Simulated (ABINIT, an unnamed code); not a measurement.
# Mo (Im-3m): electron-phonon coupling, part 6 of 6

Aim: phonons of metallic Mo (Im-3m) and how strongly they couple to the electrons.

ABINIT 10.8.3; DFT PBE, scalar-relativistic, plane waves, PseudoDojo norm-conserving pseudopotentials.

So far, electron-phonon coupling constant: step 10 (coupling on the Fermi surface) 0.484; step 11 (integration Gaussian, broadening 0.005 Ha) 0.599; step 12 (integration Gaussian, broadening 0.01 Ha) 0.593. Also logarithmic mean frequency weighted by the coupling (K): step 10 278; step 11 259; step 12 258.

## 14. A second program

A second program on the same cell, potentials, cutoff and meshes tests the implementation of the phonon response, not its convergence. Its couplings are summed in its own way.

This step: DFT PBE, scalar-relativistic, plane waves, PseudoDojo norm-conserving pseudopotentials (unnamed code).

File input.yaml:

```yaml
crystal:
  lattice:
    - [-1.5808117823, 1.5808117823, 1.5808117823]
    - [1.5808117823, -1.5808117823, 1.5808117823]
    - [1.5808117823, 1.5808117823, -1.5808117823]
  atoms:
    - { symbol: Mo, position: [0.0, 0.0, 0.0] }
kpoints:
  mp_grid: { grid: [16, 16, 16] }
hamiltonian:
  xc: pbe
  pseudopotentials: { kind: nc, accuracy: standard }
scf:
  occupations: { method: gaussian, width: 0.27211 }
output:
  eigenvalues: true
basis:
  ecutwfc: 979.61
phonons:
  method: dfpt
  qmesh: [4, 4, 4]
  temperatures: { t_max: 1000, t_step: 50 }
  qpath:
    path:
      - [[0.0, 0.0, 0.0], [0.5, -0.5, 0.5], [0.0, 0.0, 0.5], [0.0, 0.0, 0.0], [0.25, 0.25, 0.25], [0.5, -0.5, 0.5]]
      - [[0.25, 0.25, 0.25], [0.0, 0.0, 0.5]]
    npoints: 10
  electrical_resistivity: { temperatures: [77, 300], mesh: [32, 32, 32] }
```

Command:

```bash
> dft run input.yaml --threads 16 --pin off --max-ram 32768MiB --backend cpu --events-out ev --progress --plain --runs-dir out
```

Numbers of over 12 decimals in the logs are rounded to 6 here.

The log of the run:

```text
Warning: basis.ecutwfc = 979.61 eV is below the records' recommended 1088.45545 eV, and the density's cutoff is lower with it unless basis.ecutrho_ratio is high enough to keep the records' density cutoff: compare with a run at a higher cutoff
Engine: dft, aarch64-unknown-linux-gnu
Pseudopotentials: kind: nc
Pseudopotential: Mo, nc, valence charge 14, recommended cutoff 1088.45545 eV (normal), Mo.nc.paw (PseudoDojo's, or run here from an input of PseudoDojo's; its table is named by hamiltonian.pseudopotentials.accuracy)
Functional definition: PBE
  parameter kappa = 0.804
  parameter beta = 0.066725
  exchange = pbe_x(kappa = kappa, mu = beta*pi^2/3)
  correlation = pbe_c(beta = beta)
Crystal: 1 atoms, lattice volume = 15.802 Å³
Basis set: ecut = 979.61 eV, 1061 PW (Γ), exchange–correlation on 60×60×60 points (8 copies of the dense FFT grid, shifted against one another)
Bands: 11, of which v1, the nominal top of the filled ones, is band 7 counted from 1 (6 counted from 0)
Symmetry: 48 space group operations
k-points: 145 of 4096
Non-local potential: Mo, projectors of the file, l = 0: 2, l = 1: 2, l = 2: 2
Initial density: superposition of atomic densities (chi_scale 0.1, normalization cell)
Initial wavefunctions: pseudopotential atomic-orbital guess
Functional: x = pbe(κ = 0.804, μ = 0.219515), c = pbe(β = 0.066725)
SCF iter   1: F=—  HF=-1913.002083 eV  |F-HF|=—  |Δ(HF+E_count)|=         —  Δρ=1.09e-1  dr2=1.78e0  ethr=3.10e-3  ⟨swp⟩=5.8  Hψ=10866  notcnv=0
preconditioner: auto → none  [metal: Δε(μ)=0.034 eV  Ē_g=8.566 eV  σ=0.272 eV  W_gap=0.07  n_scr=0 (ndim 8)  ℏωp=22.9 eV  f_vac=0.000  D(μ)=0.46/eV (n_scr^D=0)]
SCF iter   2: F=—  HF=-1912.394548 eV  |F-HF|=—  |Δ(HF+E_count)|=   6.08e-1  Δρ=3.32e-2  dr2=5.45e-2  ethr=3.10e-3  ⟨swp⟩=2.4  Hψ=4281  notcnv=0  defer=7
SCF iter   3: F=—  HF=-1912.390295 eV  |F-HF|=—  |Δ(HF+E_count)|=   4.25e-3  Δρ=1.32e-2  dr2=8.16e-3  ethr=3.89e-4  ⟨swp⟩=1.0  Hψ=1652  notcnv=0  defer=7
SCF iter   4: F=—  HF=-1912.390138 eV  |F-HF|=—  |Δ(HF+E_count)|=   1.57e-4  Δρ=6.21e-4  dr2=1.66e-5  ethr=5.83e-5  ⟨swp⟩=1.0  Hψ=1594  notcnv=0  defer=7
SCF iter   5: F=—  HF=-1912.390199 eV  |F-HF|=—  |Δ(HF+E_count)|=   6.16e-5  Δρ=1.14e-4  dr2=2.25e-7  ethr=1.19e-7  ⟨swp⟩=3.0  Hψ=3093  notcnv=0  defer=7
SCF iter   6: F=—  HF=-1912.390201 eV  |F-HF|=—  |Δ(HF+E_count)|=   1.45e-6  Δρ=6.36e-6  dr2=2.06e-9  ethr=1.61e-9  ⟨swp⟩=2.3  Hψ=2530  notcnv=0  defer=7
SCF iter   7: F=—  HF=-1912.390201 eV  |F-HF|=—  |Δ(HF+E_count)|=  8.34e-10  Δρ=1.38e-6  dr2=4.48e-11  ethr=1.47e-11  ⟨swp⟩=2.2  Hψ=2551  notcnv=0  defer=7
SCF iter   8: F=-1912.390201 eV  HF=-1912.390201 eV  |F-HF|=0.00e0  |Δ(HF+E_count)|=  2.73e-12  Δρ=5.89e-8  dr2=2.36e-13  ethr=1.00e-12  ⟨swp⟩=9.0  Hψ=10719  notcnv=0
SCF 1 converged in 8 iterations: F = -1912.390201 eV  dr2 = 2.36e-13
NSCF: frozen V_eff on 145 k-points
NSCF: frozen V_eff on 349 k-points
DFPT response loops at q = (0, 0, 0) (fractional): preconditioner auto → Kerker (q_TF=auto, 2.674 Å⁻¹) (partly filled bands, converged f_vac=0.000); β = 1.00, the filter's whole step (`scf.mixing.beta` (0.50) is not read by the response loops under this deck's `scf.mixing.preconditioner`; to damp them name `kerker` or `kerker_dos`, under which they read `scf.mixing.beta`, and type it under 1.00, their step now; both keys bind the ground state too); Broyden in place of MSR1
NSCF: frozen V_eff on 4352 k-points
DFPT response loops at q = (0, 0, 0.25) (fractional): mixed as the last ones told, above
NSCF: frozen V_eff on 2196 k-points
DFPT response loops at q = (0, 0, -0.5) (fractional): mixed as the last ones told, above
NSCF: frozen V_eff on 8192 k-points
DFPT response loops at q = (0, 0.25, 0.25) (fractional): mixed as the last ones told, above
NSCF: frozen V_eff on 1178 k-points
DFPT response loops at q = (0.25, 0.25, 0.25) (fractional): mixed as the last ones told, above
NSCF: frozen V_eff on 2320 k-points
DFPT response loops at q = (0.25, 0.25, -0.25) (fractional): mixed as the last ones told, above
NSCF: frozen V_eff on 4352 k-points
DFPT response loops at q = (0.25, -0.5, -0.5) (fractional): mixed as the last ones told, above
NSCF: frozen V_eff on 698 k-points
DFPT response loops at q = (-0.5, -0.5, -0.5) (fractional): mixed as the last ones told, above
SCF iter   1: F=—  HF=-1913.002083 eV  |F-HF|=—  |Δ(HF+E_count)|=         —  Δρ=1.09e-1  dr2=1.78e0  ethr=3.10e-3  ⟨swp⟩=5.8  Hψ=10866  notcnv=0
SCF iter   2: F=—  HF=-1912.394548 eV  |F-HF|=—  |Δ(HF+E_count)|=   6.08e-1  Δρ=3.32e-2  dr2=5.45e-2  ethr=3.10e-3  ⟨swp⟩=2.4  Hψ=4281  notcnv=0  defer=7
SCF iter   3: F=—  HF=-1912.390295 eV  |F-HF|=—  |Δ(HF+E_count)|=   4.25e-3  Δρ=1.32e-2  dr2=8.16e-3  ethr=3.89e-4  ⟨swp⟩=1.0  Hψ=1652  notcnv=0  defer=7
SCF iter   4: F=—  HF=-1912.390138 eV  |F-HF|=—  |Δ(HF+E_count)|=   1.57e-4  Δρ=6.21e-4  dr2=1.66e-5  ethr=5.83e-5  ⟨swp⟩=1.0  Hψ=1594  notcnv=0  defer=7
SCF iter   5: F=—  HF=-1912.390199 eV  |F-HF|=—  |Δ(HF+E_count)|=   6.16e-5  Δρ=1.14e-4  dr2=2.25e-7  ethr=1.19e-7  ⟨swp⟩=3.0  Hψ=3093  notcnv=0  defer=7
SCF iter   6: F=—  HF=-1912.390201 eV  |F-HF|=—  |Δ(HF+E_count)|=   1.45e-6  Δρ=6.36e-6  dr2=2.06e-9  ethr=1.61e-9  ⟨swp⟩=2.3  Hψ=2530  notcnv=0  defer=7
SCF iter   7: F=—  HF=-1912.390201 eV  |F-HF|=—  |Δ(HF+E_count)|=  8.34e-10  Δρ=1.38e-6  dr2=4.48e-11  ethr=1.47e-11  ⟨swp⟩=2.2  Hψ=2551  notcnv=0  defer=7
SCF iter   8: F=-1912.390201 eV  HF=-1912.390201 eV  |F-HF|=4.55e-13  |Δ(HF+E_count)|=  2.73e-12  Δρ=5.74e-8  dr2=2.18e-13  ethr=1.00e-12  ⟨swp⟩=3.1  Hψ=4216  notcnv=0
SCF 2 converged in 8 iterations: F = -1912.390201 eV  dr2 = 2.18e-13
NSCF: frozen V_eff on 145 k-points
NSCF: frozen V_eff on 897 k-points
[...]
SCF converged after 8 iterations
Free energy (F): -1912.390201 eV
Harris-Foulkes:  -1912.390201 eV  (|F-HF|=0.00e0)
Internal energy: -1912.368484 eV  (E = F + TS)
E sigma→0 (E₀):  -1912.379342 eV
Entropy (-TS):   -0.021717 eV (-21.717 meV/atom)
Fermi energy:    21.095847 eV
--- Per-component energies (eV) ---
  E_band       = -54.799821
  E_kinetic    = 605.060708
  E_local      = -1090.445384  (includes V_loc(G=0)·N_el)
  E_nonlocal   = 234.173436
  E_hartree    = 243.709390
  E_xc         = -280.524045
  E_vxc        = -291.007373  (∫ρ·V_xc dr)
  E_ewald      = -1624.342589
  E_smearing   = -0.021717  (= −TS)
  E_closure    = 0.000000  (closes the sum)
  Σ components = -1912.390201   (vs F -1912.390201, Δ=0.00e0)
--- Band table (eV; the first three rows and the last of 145) ---
  k-point 0: bands = [... 3 lower, -13.4725, 13.9086, 19.7644, 19.7644, 19.7644, 22.7434, 22.7434, 36.0165]
  k-point 1: bands = [... 3 lower, -13.4729, 14.0793, 19.6686, 19.7488, 19.9245, 22.6034, 22.7462, 36.1413]
  k-point 2: bands = [... 3 lower, -13.4741, 14.5598, 19.4072, 19.6763, 20.3965, 22.3201, 22.7626, 36.4118]
  k-point 144: bands = [... 3 lower, -14.4062, 15.7489, 15.7489, 25.0244, 25.0244, 25.0244, 30.1123, 30.1123]
--- Phonons (Γ-DFPT): 1 representative perturbation + reference (Σ response iterations 4) ---
  ASR residual: 1.367e-4 → 0.000e0 eV/Å²; symmetrization residual: 8.132e-20 eV/Å²
  ASR residual per site (eV/Å²): 1.37e-4
  Γ frequencies (cm⁻¹): 0.00 0.00 0.00
--- Phonons (arbitrary-q DFPT): 8 irreducible q on the 4×4×4 mesh ---
  q = [0.0000, 0.0000, 0.0000] (star 1, of the zone-centre solve; hermiticity 4.62e-26, symmetrization 9.91e-16): -0.00 -0.00 -0.00
  q = [0.0000, 0.0000, 0.2500] (star 12, 2 solved perturbations in 3336 linear systems a pass and spin channel, the states on 2176 of 4096 k-point pairs; hermiticity 8.36e-14, symmetrization 1.08e-13, the responses' own estimated error 2.7e-7 eV/Å²): 113.20 130.62 193.24
  q = [0.0000, 0.0000, -0.5000] (star 6, 2 solved perturbations in 1719 linear systems a pass and spin channel, the states on 1098 of 4096 k-point pairs; hermiticity 2.65e-14, symmetrization 7.10e-14, the responses' own estimated error 2.8e-7 eV/Å²): 146.80 192.71 258.50
  q = [0.0000, 0.2500, 0.2500] (star 24, 2 solved perturbations in 6272 linear systems a pass and spin channel, the states on 4096 of 4096 k-point pairs; hermiticity 5.16e-10, symmetrization 3.46e-14, the responses' own estimated error 2.8e-7 eV/Å²): 182.32 196.17 232.66
  q = [0.2500, 0.2500, 0.2500] (star 2, 1 solved perturbation on 589 of 4096 k-point pairs; hermiticity 9.81e-14, symmetrization 2.69e-13, the responses' own estimated error 2.5e-7 eV/Å²): 208.69 208.69 208.69
  q = [0.2500, 0.2500, -0.2500] (star 6, 2 solved perturbations in 1808 linear systems a pass and spin channel, the states on 1160 of 4096 k-point pairs; hermiticity 1.35e-13, symmetrization 5.92e-14): 146.40 146.40 235.97
  q = [0.2500, -0.5000, -0.5000] (star 12, 2 solved perturbations in 3336 linear systems a pass and spin channel, the states on 2176 of 4096 k-point pairs; hermiticity 1.06e-13, symmetrization 3.12e-14, the responses' own estimated error 2.7e-7 eV/Å²): 170.96 212.95 230.59
  q = [-0.5000, -0.5000, -0.5000] (star 1, 1 solved perturbation on 349 of 4096 k-point pairs; hermiticity 7.74e-14, symmetrization 6.67e-13, the responses' own estimated error 2.3e-7 eV/Å²): 178.63 178.63 178.63
  sum rule: each row above includes the acoustic sum rule's correction from the zone centre's row sums; it moved no ω² by more than (0.62 cm⁻¹)²
  mesh force constants: q→R imaginary residual 0.00e0; ASR residual 1.367e-4 → 0.000e0 eV/Å²; symmetrization residual 8.882e-15 eV/Å²
  interpolated dispersion: 62 rows × 3 modes
  density of states and harmonic sums: on the 28×28×28 q-mesh, interpolated from the force constants of a 4×4×4 supercell (no non-analytic term)
  largest difference from the sums on the solved wave vectors: F 1.04e-2 eV, S 1.45e-5 and C_V 4.03e-6 eV/K
  zero-point energy: 0.034848 eV/cell   skipped modes (ω ≤ 0): 3   left out of the sums: 4.56e-5 of the cell's modes: C_V's classical limit lies that fraction below 3 k_B per atom; for a crystal, a wire or a layer, F and S can be off by more, and a phonons.interpolated_qmesh denser along its periods is the remedy for the sampling
--- Electrical resistivity: potentials and phonons of a 4×4×4 supercell ---
  scattering by harmonic phonons alone, with no dipole-dipole term; scattering by other electrons, impurities, surfaces and spin disorder is left out, and so is spin–orbit coupling
  the resistivity is that of a variational response, whose dependence on the energy is improved iteratively
  at the Fermi level of each mesh (of a tensor a third of its trace):
           mesh   spin    states/(eV spin)  plasma energy (eV)         λ      λ_tr    ħω_log (meV)
       32×32×32                     0.2966              8.5333    0.4352    0.4025          21.945
       16×16×16                     0.3071              8.3924    0.4469    0.4106          21.956
          8×8×8                     0.3194              8.2117    0.4738    0.4485          22.223
  resistivity on the deck's mesh, µΩ·cm:
     T (K)       trace/3  mesh converged            xx            yy            zz    lowest order   relaxation time
     77.00     5.4242e-1              no     5.4242e-1     5.4242e-1     5.4242e-1       7.0926e-1         5.8941e-1
    300.00      5.8098e0              no      5.8098e0      5.8098e0      5.8098e0        6.2715e0          6.2667e0
  mean free path at 77 K (of a tensor a third of its trace): 141 nm by what each carries, 112 by the Fermi surface alone
  Hall coefficient in a weak field at 77 K (a third of the trace): 1.872e-10 m³/C (as a tensor it moves by 2.8 % between the two finest meshes); by each state's relaxation time: 2.023e-10 m³/C; by a constant relaxation time: 9.250e-11 m³/C
  mean free path at 300 K (of a tensor a third of its trace): 12.1 nm by what each carries, 10.5 by the Fermi surface alone
  Hall coefficient in a weak field at 300 K (a third of the trace): 1.843e-10 m³/C (as a tensor it moves by 1.2 % between the two finest meshes); by each state's relaxation time: 1.920e-10 m³/C; by a constant relaxation time: 9.185e-11 m³/C
  the resistivity times a path that all electrons share, by the Fermi surface of the deck's mesh alone (a third of the trace): 6.101e-16 Ω·m²
  not converged in the mesh (λ; λ_tr; the resistivity at 77 K by 5.77 %; the resistivity at 300 K by 5.83 %): between neighbouring meshes, the two finest first, λ moves by 2.68 % and 6.02 %, λ_tr by 2.02 % and 9.23 % and the resistivity by up to 5.83 % and 14.52 %; an estimate, no bound, puts it up to 3.9e-7 % above the Boltzmann equation's exact value after up to 5 iterations (at most 30 are made, fewer where the estimate is under 1.0e-6 % of each spin channel's own resistivity)
  vibrations of 64 cells: unjudged by the run; compare a larger repeat
  the changes of the potential over all sites missed a rigid shift's by 0.00 % (the site terms' by 0.00 %)
  at the force constants' own smearing the fine mesh and the k-points of their solves give squared frequencies that differ by 15.6 % of the larger at the most, at (-0.5, -0.5, -0.5)
```

The job ended after 2 min (16 threads of Arm Neoverse V1, shared host; peak memory 4.8 GiB; 29 min of CPU time).

This step gave:

* sum-rule residual before enforcement: 1.37e-4 eV/Å²
* mean frequency: 187.4 cm⁻¹
* Debye temperature (second moment): 356 K
* logarithmic mean frequency: 181.9 cm⁻¹
* electron-phonon coupling constant: 0.4352
* logarithmic mean frequency weighted by the coupling: 254.7 K
* lowest mode on the q mesh (acoustic ones at the zone centre apart): 113.2 cm⁻¹
* vibrational entropy at 300 K: 29.21 J/(mol atoms K)

The alpha^2 F by phonon energy; read off at these points:

```
phonon energy (meV)  alpha^2 F
                1.0          0
                2.0     2.0e-4
                3.0     6.0e-4
                4.0    0.00104
                5.0    0.00164
                6.0    0.00244
                7.0    0.00344
                8.0     0.0049
                9.0    0.00709
               10.0    0.00982
               11.0     0.0127
               12.0     0.0158
               13.0     0.0196
               14.0     0.0250
               15.0     0.0327
               16.0     0.0457
               17.0     0.0698
               18.0      0.174
               19.0      0.359
               20.0      0.422
               21.0      0.457
               22.0      0.614
               22.1      0.627
               23.0      0.428
               24.0      0.372
               25.0      0.284
               26.0      0.207
               27.0      0.160
               28.0      0.265
               29.0      0.397
               30.0      0.443
               30.3      0.469
               31.0     0.0828
               32.0     0.0145
```

## 15. Side by side: ABINIT PseudoDojo and the unnamed code, PseudoDojo

Worked out from the results:

| Quantity | Value |
| --- | --- |
| root-mean-square difference | 0.05 cm⁻¹ |
| largest difference | 0.1 cm⁻¹ |
| root-mean-square difference on the path | 0 cm⁻¹ |
| largest difference on the path | 0.1 cm⁻¹ |

The 12 of 21 modes that differ most. Frequencies side by side:

```
q (reciprocal lattice)  mode  ABINIT PseudoDojo (cm⁻¹)  unnamed, PseudoDojo (cm⁻¹)
              0.25 0 0     1                     113.1                      113.2
              0.25 0 0     2                     130.6                      130.6
              0.25 0 0     3                     193.2                      193.2
               0.5 0 0     1                     146.7                      146.8
               0.5 0 0     3                     258.4                      258.5
           0.25 0.25 0     1                     182.3                      182.3
       -0.25 0.25 0.25     1                     146.3                      146.4
       -0.25 0.25 0.25     2                     146.3                      146.4
          0.5 0.5 0.25     3                     230.5                      230.6
           0.5 0.5 0.5     1                     178.6                      178.6
           0.5 0.5 0.5     2                     178.6                      178.6
           0.5 0.5 0.5     3                     178.6                      178.6
```

The two runs side by side. Further quantities:

```
 quantity  ABINIT PseudoDojo  unnamed, PseudoDojo
        λ             0.4844               0.435
ω_log (K)              277.5               254.7
```

The interpolated bands of the two lie on top of each other.

At the solved wavevectors the largest difference (acoustic modes at Γ apart) is 0.04 % of the highest mode; λ differs by 11 %.

## 16. Results

```json
{
  "space group after relaxation": "Im-3m",
  "volume per atom": "15.8 Å³",
  "q mesh": "4×4×4",
  "lowest mode on the q mesh (acoustic ones at the zone centre apart)": "113.1 cm⁻¹",
  "zero-point energy per atom": "34.9 meV",
  "heat capacity at 300 K": "23.3 J/(mol atoms K)",
  "vibrational entropy at 300 K": "29.2 J/(mol atoms K)",
  "electron-phonon coupling constant": "0.484",
  "logarithmic mean frequency weighted by the coupling": "277.5 K",
  "density of states at the Fermi level": "0.588 states/eV/cell",
  "imaginary modes on the q mesh": "none",
  "largest difference from the unnamed code, PseudoDojo": "0.1 cm⁻¹"
}
```

**Reading.** These meshes don't fix the electron-phonon coupling of Mo (Im-3m): λ on the q mesh runs from 0.48 to 0.60 with the way of summing. Mo (Im-3m) is dynamically stable on the 4×4×4 mesh; its spectrum reaches 258 cm⁻¹. The base run prints -0.57 GPa, mostly the error of a finite basis; the relaxation, with a smoothed and higher cutoff, had brought the cell to rest. λ is 0.48 by tetrahedra on the dense mesh and 0.43 by the unnamed code's sums without a broadening; neither is converged in the meshes. ABINIT PseudoDojo and the unnamed code, PseudoDojo agree to 0.10 cm⁻¹ (0.04 % of the highest mode compared) on all solved modes but the acoustic ones at Γ. These are harmonic frequencies at zero temperature: anharmonic shifts and linewidths and thermal expansion are left out. In a metal the frequencies hang on the k mesh and the smearing, most of all near Kohn anomalies. The unnamed code warns that the cutoff lies 10 % under the one recommended for these files; agreement at one cutoff is not convergence.

[Host names and launcher messages were left out of these logs when they were recorded.]

[Logs are printed without paths, hosts, clocks, repeated set-up lines and the standing remarks that a program may print on its own settings, such as how far it seeks lower states.]

[Hosts, paths, dates, database ids (printed as entryN), source tags and the programs' standing remarks are cut or masked in the printed files.]
